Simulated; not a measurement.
**Magnetic state of TiAu from several starts**

Aim: find out whether TiAu carries moments, and which collinear order costs least.

Program: an electronic-structure code. Level of theory: PBE; plane-wave spin-polarised DFT, collinear, PAW, self-consistent single point; PAW set soft_1. Results are calculated unless marked as measured.

**Measured values to reproduce.**

“Novel Itinerant Antiferromagnet TiAu” (2014, arxiv:1409.0811) reports for TiAu, orthorhombic Pmma, by neutron diffraction (arc-melted polycrystal): moment (ordered moment per Ti, spin assumed perpendicular to b) 0.15 μB [estimated from a weak magnetic peak seen in a difference pattern, with an assumed spin …].

In doubt: warnings of the run leave room for a lower electronic state (step 3), so energies may not be the lowest and differences between runs may mislead.

## Step 1: The structure

Symmetry: Pmma, No. 51, orthorhombic system. The conventional cell has a = 4.615 Å, b = 2.955 Å, c = 4.948 Å, α = 90.00°, β = 90.00°, γ = 90.00°. Nearest to Ti lie 8 Au at 2.83 to 2.90 Å and 4 Ti at 2.91 to 2.96 Å. Au has 8 Ti at 2.83 to 2.90 Å and 4 Au at 2.89 to 2.96 Å nearest. Farther neighbours are not listed.

## Step 2: Order 1, typed as ferro ++

The first start has every moment pointing the same way.

input.yaml reads:

```yaml
crystal:
  lattice:
    - [4.61507137, 0.0, 0.0]
    - [0.0, 2.9551944, 0.0]
    - [0.0, 0.0, 4.947513]
  atoms:
    - { symbol: Ti, position: [0.25, 0.0, 0.82019051], spin: 1.0 }
    - { symbol: Ti, position: [0.75, 0.0, 0.17980949], spin: 1.0 }
    - { symbol: Au, position: [0.25, 0.5, 0.32411048] }
    - { symbol: Au, position: [0.75, 0.5, 0.67588952] }
magnetization:
  spin_polarized: true
kpoints:
  mp_grid: { grid: [8, 10, 6] }
hamiltonian:
  xc: pbe
  pseudopotentials: { kind: paw, paw: { folder: soft_1 } }
scf:
  occupations: { method: fermi_dirac, width: 0.05 }
  lower_state_search: "off"
checkpoint:
  write: ground.run
  compress: false
  write_wavefunctions: false
  write_every: 100000
```

Launch:

```sh
dft run input.yaml --threads 4 --pin off --max-ram 8192MiB --backend cpu --events-out ev --progress --plain --runs-dir out
```

Numbers of over 12 decimals in the logs are rounded to 6 here.

Log:

```text
Engine: dft, aarch64-unknown-linux-gnu
Pseudopotentials: kind: paw
Pseudopotential: Ti, paw, valence charge 12, recommended cutoff 420 eV (normal), soft_1/Ti.paw
Pseudopotential: Au, paw, valence charge 19, recommended cutoff 420 eV (normal), soft_1/Au.paw
Functional definition: PBE
  parameter kappa = 0.804
  parameter beta = 0.066725
  exchange = pbe_x(kappa = kappa, mu = beta*pi^2/3)
  correlation = pbe_c(beta = beta)
Crystal: 4 atoms, lattice volume = 67.476 Å³
Basis set: ecut = 420 eV, 1311 PW (Γ)
Bands: 39, of which v1, the nominal top of the filled ones, is band 31 counted from 1 (30 counted from 0)
Symmetry: 8 space group operations
Space group: Pmma (ITA 51), of the structure as read, at distance tolerance 4.1e-5 Å
Magnetic group: BNS 51.289 (UNI 387), of the structure as read, at distance tolerance 4.1e-5 Å
k-points: 120 of 480
Non-local potential: Ti, projectors of the file, l = 0: 3, l = 1: 2, l = 2: 3, l = 3: 1
Non-local potential: Au, projectors of the file, l = 0: 3, l = 1: 2, l = 2: 2, l = 3: 1
PAW form: soft (Blöchl's): semilocal exchange-correlation on the pseudo side does not see the compensation charge
PAW one-centre angular grid: Ti, 590 points (default); XC on 64 Gauss nodes
PAW one-centre angular grid: Au, 590 points (default); XC on 64 Gauss nodes
Initial density: superposition of atomic densities (chi_scale 0.1, normalization cell, long waves kept (reshape's long-wave potential 0.01 eV rms))
Starting moments: Σ|m| = 2 μB on 2 of 4 sites
Initial wavefunctions: pseudopotential atomic-orbital guess
Functional: x = pbe(κ = 0.804, μ = 0.219515), c = pbe(β = 0.066725)
SCF iter   1: F=—  HF=-31331.909398 eV  |F-HF|=—  |Δ(HF+E_count)|=         —  Δρ=2.93e-1 (↑2.80e-1 ↓2.93e-1)  dr2=4.51e2  dr2_m=2.05e-1  M=0.936 μB ∫|m|=1.625 μB  β_m=0.30  ethr=3.10e-3  ⟨swp⟩=4.0  Hψ=28515  notcnv=0
preconditioner: auto → Kerker (q_TF=auto, 2.690 Å⁻¹)  [metal: Δε(μ)=0.002 eV  Ē_g=3.867 eV  σ=0.050 eV  W_gap=0.01  n_scr=20 (ndim 8)  ℏωp=24.8 eV  f_vac=0.000  D(μ)=4.30/eV (n_scr^D=42)]
spin=Collinear: Kerker preconditioning applied to the charge; magnetization (m = ρ↑ − ρ↓) channel mixes plain (no charge-response kernel on spin).
SCF iter   2: F=—  HF=-31305.631621 eV  |F-HF|=—  |Δ(HF+E_count)|=    2.63e1  Δρ=9.20e-2 (↑9.20e-2 ↓4.17e-2)  dr2=1.10e1  dr2_m=4.75e-1  M=1.003 μB ∫|m|=1.021 μB  β_m=0.30  ethr=3.10e-3  ⟨swp⟩=4.1  Hψ=26775  notcnv=0  defer=93
SCF iter   3: F=—  HF=-31304.083857 eV  |F-HF|=—  |Δ(HF+E_count)|=    1.55e0  Δρ=5.44e-2 (↑5.44e-2 ↓2.48e-2)  dr2=3.90e0  dr2_m=1.80e-1  M=1.130 μB ∫|m|=1.149 μB  β_m=0.30  ethr=3.10e-3  ⟨swp⟩=2.7  Hψ=18338  notcnv=0  defer=282
SCF iter   4: F=—  HF=-31303.718469 eV  |F-HF|=—  |Δ(HF+E_count)|=   3.65e-1  Δρ=2.83e-2 (↑1.98e-2 ↓2.83e-2)  dr2=2.54e0  dr2_m=3.08e-2  M=1.340 μB ∫|m|=1.356 μB  β_m=1.00  ethr=3.10e-3  ⟨swp⟩=3.3  Hψ=21376  notcnv=0  defer=266
SCF iter   5: F=—  HF=-31303.391486 eV  |F-HF|=—  |Δ(HF+E_count)|=   3.27e-1  Δρ=6.69e-3 (↑6.69e-3 ↓5.16e-3)  dr2=1.96e-1  dr2_m=4.48e-3  M=1.413 μB ∫|m|=1.436 μB  β_m=1.00  ethr=3.10e-3  ⟨swp⟩=2.5  Hψ=13144  notcnv=0  defer=184
SCF iter   6: F=—  HF=-31303.388652 eV  |F-HF|=—  |Δ(HF+E_count)|=   2.83e-3  Δρ=7.12e-3 (↑4.96e-3 ↓7.12e-3)  dr2=1.35e-1  dr2_m=3.42e-3  M=1.511 μB ∫|m|=1.542 μB  β_m=1.00  ethr=3.17e-4  ⟨swp⟩=2.8  Hψ=15549  notcnv=0  defer=180
SCF iter   7: F=—  HF=-31303.378081 eV  |F-HF|=—  |Δ(HF+E_count)|=   1.06e-2  Δρ=3.38e-3 (↑1.48e-3 ↓3.38e-3)  dr2=1.09e-2  dr2_m=1.96e-3  M=1.603 μB ∫|m|=1.637 μB  β_m=1.00  ethr=2.18e-4  ⟨swp⟩=2.1  Hψ=13107  notcnv=0  defer=212
SCF iter   8: F=—  HF=-31303.384094 eV  |F-HF|=—  |Δ(HF+E_count)|=   6.01e-3  Δρ=2.92e-3 (↑2.92e-3 ↓1.87e-3)  dr2=1.68e-2  dr2_m=1.17e-3  M=1.673 μB ∫|m|=1.709 μB  β_m=1.00  ethr=1.76e-5  ⟨swp⟩=2.1  Hψ=16206  notcnv=0  defer=213
SCF iter   9: F=—  HF=-31303.384402 eV  |F-HF|=—  |Δ(HF+E_count)|=   3.08e-4  Δρ=9.56e-4 (↑9.56e-4 ↓6.55e-4)  dr2=6.24e-4  dr2_m=2.94e-4  M=1.704 μB ∫|m|=1.742 μB  β_m=1.00  ethr=1.76e-5  ⟨swp⟩=2.8  Hψ=17340  notcnv=0  defer=214
SCF iter  10: F=—  HF=-31303.386325 eV  |F-HF|=—  |Δ(HF+E_count)|=   1.92e-3  Δρ=5.80e-4 (↑5.80e-4 ↓5.06e-4)  dr2=1.17e-4  dr2_m=1.50e-4  M=1.729 μB ∫|m|=1.767 μB  β_m=0.30  ethr=1.01e-6  ⟨swp⟩=2.1  Hψ=13973  notcnv=0  defer=213
Mixer restart at iter 10: flushing history
spin-set hold released at iteration 10 (site moments contracting): the magnetisation degrees of freedom join the quasi-Newton model from the next iteration; the mixer history was flushed
SCF iter  11: F=—  HF=-31303.387502 eV  |F-HF|=—  |Δ(HF+E_count)|=   1.18e-3  Δρ=5.70e-4 (↑5.70e-4 ↓5.27e-4)  dr2=8.63e-5  dr2_m=1.64e-4  M=1.738 μB ∫|m|=1.776 μB  β_m=0.62  ethr=1.88e-7  ⟨swp⟩=2.0  Hψ=11649  notcnv=0  defer=213
SCF iter  12: F=—  HF=-31303.389163 eV  |F-HF|=—  |Δ(HF+E_count)|=   1.66e-3  Δρ=4.11e-4 (↑4.11e-4 ↓3.37e-4)  dr2=1.89e-5  dr2_m=8.31e-5  M=1.774 μB ∫|m|=1.813 μB  β_m=0.82  ethr=1.39e-7  ⟨swp⟩=2.1  Hψ=16986  notcnv=0  defer=210
SCF iter  13: F=—  HF=-31303.389286 eV  |F-HF|=—  |Δ(HF+E_count)|=   1.23e-4  Δρ=1.46e-4 (↑7.58e-5 ↓1.46e-4)  dr2=3.67e-5  dr2_m=2.13e-6  M=1.790 μB ∫|m|=1.829 μB  β_m=0.72  ethr=3.06e-8  ⟨swp⟩=2.5  Hψ=16708  notcnv=0  defer=207
SCF iter  14: F=—  HF=-31303.389284 eV  |F-HF|=—  |Δ(HF+E_count)|=   1.65e-6  Δρ=4.09e-5 (↑4.09e-5 ↓2.47e-5)  dr2=1.08e-6  dr2_m=5.53e-7  M=1.794 μB ∫|m|=1.833 μB  β_m=0.82  ethr=3.06e-8  ⟨swp⟩=2.0  Hψ=14435  notcnv=0  defer=207
iter 15 did not close the SCF: its close was put off for a magnetic moment that had not settled (scf_convergence_deferred on its scf_iter line)
SCF iter  15: F=-31303.389285 eV  HF=-31303.389285 eV  |F-HF|=1.69e-8  |Δ(HF+E_count)|=   5.84e-7  Δρ=9.88e-6 (↑9.88e-6 ↓8.94e-6)  dr2=9.23e-8  dr2_m=4.03e-8  M=1.795 μB ∫|m|=1.834 μB  β_m=0.91  ethr=1.61e-10  ⟨swp⟩=5.4  Hψ=29632  notcnv=0
SCF iter  16: F=-31303.389285 eV  HF=-31303.389285 eV  |F-HF|=1.35e-10  |Δ(HF+E_count)|=   8.18e-8  Δρ=1.75e-6 (↑1.75e-6 ↓1.68e-6)  dr2=4.46e-9  dr2_m=7.46e-10  M=1.795 μB ∫|m|=1.834 μB  ethr=1.49e-10  ⟨swp⟩=1.0  Hψ=24640  notcnv=0
SCF 1 converged in 16 iterations: F = -31303.389285 eV  dr2 = 4.46e-9
  greatest PAW one-centre occupation: 1.000 electrons in one spin orbital (limit 2), on the Au atom at site 3 (counted from 0), in its partial waves of l = 0
SCF converged after 16 iterations
Magnetization: 1.7949 μB (31.8975 up, 30.1025 down)
Absolute magnetization: 1.8349 μB (∫|ρ↑−ρ↓|, with the PAW one-centre terms)
Spin contamination: 0.0300 ħ² per cell (⟨S²⟩ above its minimum at these occupations)
Per-site moments (μB) at R_I (Å): [(0.716531, 1.168017), (0.716531, 1.168017), (0.028150, 1.168017), (0.028150, 1.168017)]
Free energy (F): -31303.389285 eV
Harris-Foulkes:  -31303.389285 eV  (|F-HF|=1.35e-10)
Internal energy: -31303.360679 eV  (E = F + TS)
E sigma→0 (E₀):  -31303.374982 eV
Entropy (-TS):   -0.028607 eV (-7.152 meV/atom)
Fermi energy:    17.606068 eV
--- Per-component energies (eV) ---
  E_band       = -778.788936
  E_kinetic    = 1713.788960
  E_local      = -5414.718733  (includes V_loc(G=0)·N_el)
  E_nonlocal   = 311.325352
  E_hartree    = 2280.221063
  E_xc         = -665.350870
  E_vxc        = -817.200311  (∫ρ·V_xc dr)
  E_paw        = -21542.733868  (= ΣΔE_a)
  E_vpaw       = -1132.430989  (= ΣTr[D̂ρ^β])
  E_aug_tail   = 0.003156  (compensation charges beyond the density's cutoff)
  E_ewald      = -7985.895738
  E_smearing   = -0.028607  (= −TS)
  E_closure    = 0.000000  (closes the sum)
  Σ components = -31303.389285   (vs F -31303.389285, Δ=0.00e0)
```

Wall time 24 s (4 threads of Arm Neoverse N1, shared host); peak memory 0.65 GiB; 94 s of CPU time.

Reading the cycles: dr2 is the Hartree energy of the density residual (eV), the measure of convergence; HF is the Harris–Foulkes estimate of the energy, which meets the free energy F at convergence.

Site moment by atom:

| atom | site moment (μB) |
| --- | --- |
| Ti1 | 0.717 |
| Ti2 | 0.717 |
| Au3 | 0.028 |
| Au4 | 0.028 |

The run ends ferromagnetic, with moments up to 0.717 μB.

## Step 3: Start 2: antiferro +−

Opposed moments come next; the k mesh has the same density, so that energies compare.

input.yaml, as its differences from that of step 2:

```diff
@@ -7,3 +7,3 @@
     - { symbol: Ti, position: [0.25, 0.0, 0.82019051], spin: 1.0 }
-    - { symbol: Ti, position: [0.75, 0.0, 0.17980949], spin: 1.0 }
+    - { symbol: Ti, position: [0.75, 0.0, 0.17980949], spin: -1.0 }
     - { symbol: Au, position: [0.25, 0.5, 0.32411048] }
```

Log:

```text
[...]
Crystal: 4 atoms, lattice volume = 67.476 Å³
Basis set: ecut = 420 eV, 1311 PW (Γ)
Bands: 39, of which v1, the nominal top of the filled ones, is band 31 counted from 1 (30 counted from 0)
Symmetry: 4 space group operations
[...]
k-points: 120 of 480 (time reversal used)
[...]
Starting moments: Σ|m| = 2 μB on 2 of 4 sites
Starting magnetic order: antiferromagnet; an inversion exchanges its spin sublattices: spin-degenerate at every k-point
[...]
SCF iter   1: F=—  HF=-31331.932564 eV  |F-HF|=—  |Δ(HF+E_count)|=         —  Δρ=2.86e-1 (↑2.86e-1 ↓2.86e-1)  dr2=4.50e2  dr2_m=1.52e-1  M=0.000 μB ∫|m|=1.529 μB  β_m=0.30  ethr=3.10e-3  ⟨swp⟩=4.0  Hψ=28780  notcnv=0
[...]
SCF iter  24: F=-31303.292169 eV  HF=-31303.292169 eV  |F-HF|=1.46e-11  |Δ(HF+E_count)|=   1.04e-9  Δρ=2.53e-7 (↑2.17e-7 ↓2.53e-7)  dr2=3.22e-11  dr2_m=2.67e-11  M=-0.000 μB ∫|m|=0.000 μB  ethr=1.00e-12  ⟨swp⟩=1.0  Hψ=25292  notcnv=0
WARN: the starting moments were not kept: the SCF closed with an absolute magnetisation of 9.5e-5 μB, where they sum to 2 μB in size (2 sites). That is at most 0.1 of that sum. Measured as dr2_m measures the in/out step, that magnetisation stands 2.1e-9 eV from none, at or under the dr2_threshold of 1.0e-7 eV: it is no larger than a step whose dr2_m would equal this threshold. The system may hold no moment; this SCF  [...]
The SCF converged. Along the directions that its mixing steps explored, a Ritz value of the dielectric operator 1 − χ₀K read negative at each of the last 4 readings (its real part and the size of its imaginary part sum to between -0.96 and -0.96).
SCF 1 converged in 24 iterations: F = -31303.292169 eV  dr2 = 3.22e-11
[...]
No search for a lower state was made along the close's negative reading: the deck asks for none (scf.lower_state_search: off) (following: asked_to_warn; scf.lower_state_search in the input reference).
SCF converged after 24 iterations
Magnetization: -0.0000 μB (31.0000 up, 31.0000 down)
Absolute magnetization: 0.0001 μB (∫|ρ↑−ρ↓|, with the PAW one-centre terms)
[...]
Per-site moments (μB) at R_I (Å): [(-3.737416518906103e-5, 1.168017), (3.7331811884057534e-5, 1.168017), (6.049501189867872e-7, 1.168017), (-7.422237438534247e-7, 1.168017)]
Free energy (F): -31303.292169 eV
[...]
Internal energy: -31303.239492 eV  (E = F + TS)
E sigma→0 (E₀):  -31303.265831 eV
Entropy (-TS):   -0.052678 eV (-13.169 meV/atom)
Fermi energy:    17.599991 eV
[...]
```

It took 63 s on 4 threads; peak memory 0.66 GiB.

The site moment vanishes on all atoms.

The run ends non-magnetic by the rule used here (no moment over 0.15 μB; the largest is 0.000), 24.3 meV an atom above the first run in free energy.

## Step 4: Start 3: antiferro q=(1/2,0,0) +−+−

Wavevectors q are in fractions of the reciprocal vectors of the first cell as typed.

This order needs a doubled cell of 8 atoms.

input.yaml, the sections that differ from step 3:

```yaml
crystal:
  lattice:
    - [9.23014274, 0.0, 0.0]
    - [0.0, 2.9551944, 0.0]
    - [0.0, 0.0, 4.947513]
  atoms:
    - { symbol: Ti, position: [0.125, 0.0, 0.82019051], spin: 1.0 }
    - { symbol: Ti, position: [0.625, 0.0, 0.82019051], spin: -1.0 }
    - { symbol: Ti, position: [0.375, 0.0, 0.17980949], spin: 1.0 }
    - { symbol: Ti, position: [0.875, 0.0, 0.17980949], spin: -1.0 }
    - { symbol: Au, position: [0.125, 0.5, 0.32411048] }
    - { symbol: Au, position: [0.625, 0.5, 0.32411048] }
    - { symbol: Au, position: [0.375, 0.5, 0.67588952] }
    - { symbol: Au, position: [0.875, 0.5, 0.67588952] }
kpoints:
  mp_grid: { grid: [4, 10, 6] }
# magnetization, hamiltonian, scf, checkpoint: as in step 3
```

Log:

```text
[...]
Crystal: 8 atoms, lattice volume = 134.953 Å³
Basis set: ecut = 420 eV, 2615 PW (Γ)
Bands: 77, of which v1, the nominal top of the filled ones, is band 62 counted from 1 (61 counted from 0)
Symmetry: 4 space group operations
[...]
k-points: 84 of 240
[...]
Starting moments: Σ|m| = 4 μB on 4 of 8 sites
[...]
Per-site moments (μB) at R_I (Å): [(0.620533, 1.168017), (-0.620533, 1.168017), (0.620533, 1.168017), (-0.620533, 1.168017), (0.014196, 1.168017), (-0.014196, 1.168017), (0.014196, 1.168017), (-0.014196, 1.168017)]
Free energy (F): -62606.654440 eV
[...]
Internal energy: -62606.576786 eV  (E = F + TS)
E sigma→0 (E₀):  -62606.615613 eV
Entropy (-TS):   -0.077654 eV (-9.707 meV/atom)
Fermi energy:    17.595873 eV
[...]
[key lines of the parts left out:]
SCF converged after 19 iterations
Magnetization: 0.0000 μB (62.0000 up, 62.0000 down)
```

Wall time 52 s (4 threads); peak memory 1.2 GiB; 3.4 min of CPU time.

Site moment by atom:

| atom | site moment (μB) |
| --- | --- |
| Ti1 | 0.621 |
| Ti2 | -0.621 |
| Ti3 | 0.621 |
| Ti4 | -0.621 |
| Au5 | 0.014 |
| Au6 | -0.014 |
| Au7 | 0.014 |
| Au8 | -0.014 |

The run ends antiferromagnetic, with moments up to 0.621 μB, 15.5 meV an atom above the first run in free energy.

## Step 5: Start 4: antiferro q=(0,0,1/2) +−−+

The density is converged from the given moments; the state reached depends on that start.

This order needs a doubled cell of 8 atoms.

This run holds the same structure in another cell (a 9.230 → 4.615 Å, c 4.948 → 9.895 Å).

input.yaml, the sections that differ from step 4:

```yaml
crystal:
  lattice:
    - [4.61507137, 0.0, 0.0]
    - [0.0, 2.9551944, 0.0]
    - [0.0, 0.0, 9.895026]
  atoms:
    - { symbol: Ti, position: [0.25, 0.0, 0.410095255], spin: 1.0 }
    - { symbol: Ti, position: [0.25, 0.0, 0.910095255], spin: -1.0 }
    - { symbol: Ti, position: [0.75, 0.0, 0.089904745], spin: -1.0 }
    - { symbol: Ti, position: [0.75, 0.0, 0.589904745], spin: 1.0 }
    - { symbol: Au, position: [0.25, 0.5, 0.16205524] }
    - { symbol: Au, position: [0.25, 0.5, 0.66205524] }
    - { symbol: Au, position: [0.75, 0.5, 0.33794476] }
    - { symbol: Au, position: [0.75, 0.5, 0.83794476] }
kpoints:
  mp_grid: { grid: [8, 10, 3] }
# magnetization, hamiltonian, scf, checkpoint: as in step 4
```

Log:

```text
[...]
Crystal: 8 atoms, lattice volume = 134.953 Å³
Basis set: ecut = 420 eV, 2611 PW (Γ)
Bands: 77, of which v1, the nominal top of the filled ones, is band 62 counted from 1 (61 counted from 0)
Symmetry: 8 space group operations
[...]
k-points: 60 of 240
[...]
Starting moments: Σ|m| = 4 μB on 4 of 8 sites
[...]
Per-site moments (μB) at R_I (Å): [(0.784197, 1.168017), (-0.784197, 1.168017), (-0.784197, 1.168017), (0.784197, 1.168017), (-0.027554, 1.168017), (0.027554, 1.168017), (0.027554, 1.168017), (-0.027554, 1.168017)]
Free energy (F): -62606.813404 eV
[...]
Internal energy: -62606.762284 eV  (E = F + TS)
E sigma→0 (E₀):  -62606.787844 eV
Entropy (-TS):   -0.051120 eV (-6.390 meV/atom)
Fermi energy:    17.595709 eV
[...]
[key lines of the parts left out:]
SCF converged after 15 iterations
Magnetization: 0.0000 μB (62.0000 up, 62.0000 down)
```

It took 27 s on 4 threads; peak memory 0.98 GiB.

The run ends antiferromagnetic, with moments up to 0.784 μB, 4.35 meV an atom below the first run in free energy.

## Step 6: Order 5, typed as antiferro q=(0,1/2,0) +−−+

A self-consistent run from these starting moments shows which magnetic state they lead to.

The cell is doubled to 8 atoms to hold this order.

This run holds the same structure in another cell (b 2.955 → 5.910 Å, c 9.895 → 4.948 Å).

input.yaml, the sections that differ from step 5:

```yaml
crystal:
  lattice:
    - [4.61507137, 0.0, 0.0]
    - [0.0, 5.9103888, 0.0]
    - [0.0, 0.0, 4.947513]
  atoms:
    - { symbol: Ti, position: [0.25, 0.0, 0.82019051], spin: 1.0 }
    - { symbol: Ti, position: [0.25, 0.5, 0.82019051], spin: -1.0 }
    - { symbol: Ti, position: [0.75, 0.0, 0.17980949], spin: -1.0 }
    - { symbol: Ti, position: [0.75, 0.5, 0.17980949], spin: 1.0 }
    - { symbol: Au, position: [0.25, 0.25, 0.32411048] }
    - { symbol: Au, position: [0.25, 0.75, 0.32411048] }
    - { symbol: Au, position: [0.75, 0.25, 0.67588952] }
    - { symbol: Au, position: [0.75, 0.75, 0.67588952] }
kpoints:
  mp_grid: { grid: [8, 5, 6] }
# magnetization, hamiltonian, scf, checkpoint: as in step 5
```

Log:

```text
[...]
Crystal: 8 atoms, lattice volume = 134.953 Å³
Basis set: ecut = 420 eV, 2649 PW (Γ)
Bands: 77, of which v1, the nominal top of the filled ones, is band 62 counted from 1 (61 counted from 0)
Symmetry: 8 space group operations
[...]
k-points: 60 of 240
[...]
Starting moments: Σ|m| = 4 μB on 4 of 8 sites
[...]
Free energy (F): -62606.584339 eV
[...]
Internal energy: -62606.478983 eV  (E = F + TS)
E sigma→0 (E₀):  -62606.531661 eV
Entropy (-TS):   -0.105356 eV (-13.169 meV/atom)
Fermi energy:    17.599991 eV
[...]
[key lines of the parts left out:]
SCF converged after 16 iterations
Magnetization: 0.0000 μB (62.0000 up, 62.0000 down)
```

Run time: 30 s. Hardware: 4 threads; peak memory 1 GiB.

The run ends non-magnetic by the rule used here (no moment over 0.15 μB; the largest is 0.000), 24.3 meV an atom above the first run in free energy.

## Step 7: Energies of the orders

Lowest of the starts tried; no proof of the ground state; «order kept» is no where a typed moment turned over or fell under 0.15 μB. Ranking, by row:

| typed order | final state | order kept | energy over the lowest (meV an atom) | energy (meV a magnetic atom) | largest moment (μB) | net moment (μB a cell) | atoms |
| --- | --- | --- | --- | --- | --- | --- | --- |
| antiferro q=(0,0,1/2) +--+ | antiferromagnetic | yes | 0 | 0 | 0.784 | 0 | 8 |
| ferro ++ | ferromagnetic | yes | 4.354 | 8.709 | 0.717 | 1.795 | 4 |
| antiferro q=(1/2,0,0) +-+- | antiferromagnetic | yes | 19.87 | 39.74 | 0.621 | 0 | 8 |
| antiferro q=(0,1/2,0) +--+ | non-magnetic | no | 28.63 | 57.27 | 0 | 0 | 8 |
| antiferro +- | non-magnetic | no | 28.63 | 57.27 | 0 | 0 | 4 |

## Step 8: Results

- lowest state found: antiferromagnetic (typed antiferro q=(0,0,1/2) +−−+)
- largest site moment in that state: 0.784 μB
- net moment a cell in that state: 0 μB
- next state: ferromagnetic, 8.71 meV a magnetic atom higher

Of the runs that finished, the antiferromagnetic state from the start «antiferro q=(0,0,1/2) +−−+» lies lowest, with moments up to 0.784 μB, 8.7 meV a magnetic atom below the next, a ferromagnetic state. 2 of 5 starts lost or turned typed moments, so their energies belong to the state reached, not the one typed.

Caveats: Only free energies at a smearing of 0.05 eV are compared; with states at the Fermi level the differences shift at zero width. Only 4 distinct end states were reached, which is no proof of the ground state: further patterns and wavevectors are not in the ranking. Computed site moments are spin alone, inside a sphere; measured ones hold the orbital part as well. The cell is a computed entry of a database, at its computed volume; whether it is the phase that this substance takes at low temperature was not checked, so the results belong to this structure alone. The program's own search for lower states was off in the run that this rests on.

Calculation against experiment:

| quantity | measured | PBE |
| --- | --- | --- |
| moment (Ti) (μB) | 0.15 | 0.78 (+422.8 %) |

Measured values from arxiv:1409.0811 (2014).

Verdict: The moment is off by +422.8 %. No cell relaxation is part of this session.

[Logs and program files are shortened in this print: banners, set-up blocks, solver, clock and traceback lines can be left out without a mark of their own.]

[Logs are printed without paths, hosts, clocks, repeated set-up lines and the standing remarks that a program may print on its own settings, such as how far it seeks lower states.]

[Hosts, paths, dates, database ids (printed as entryN), source tags and the programs' standing remarks are cut or masked in the printed files.]

[Where a cell is said to come from a database of computed structures, the database is the Materials Project.]
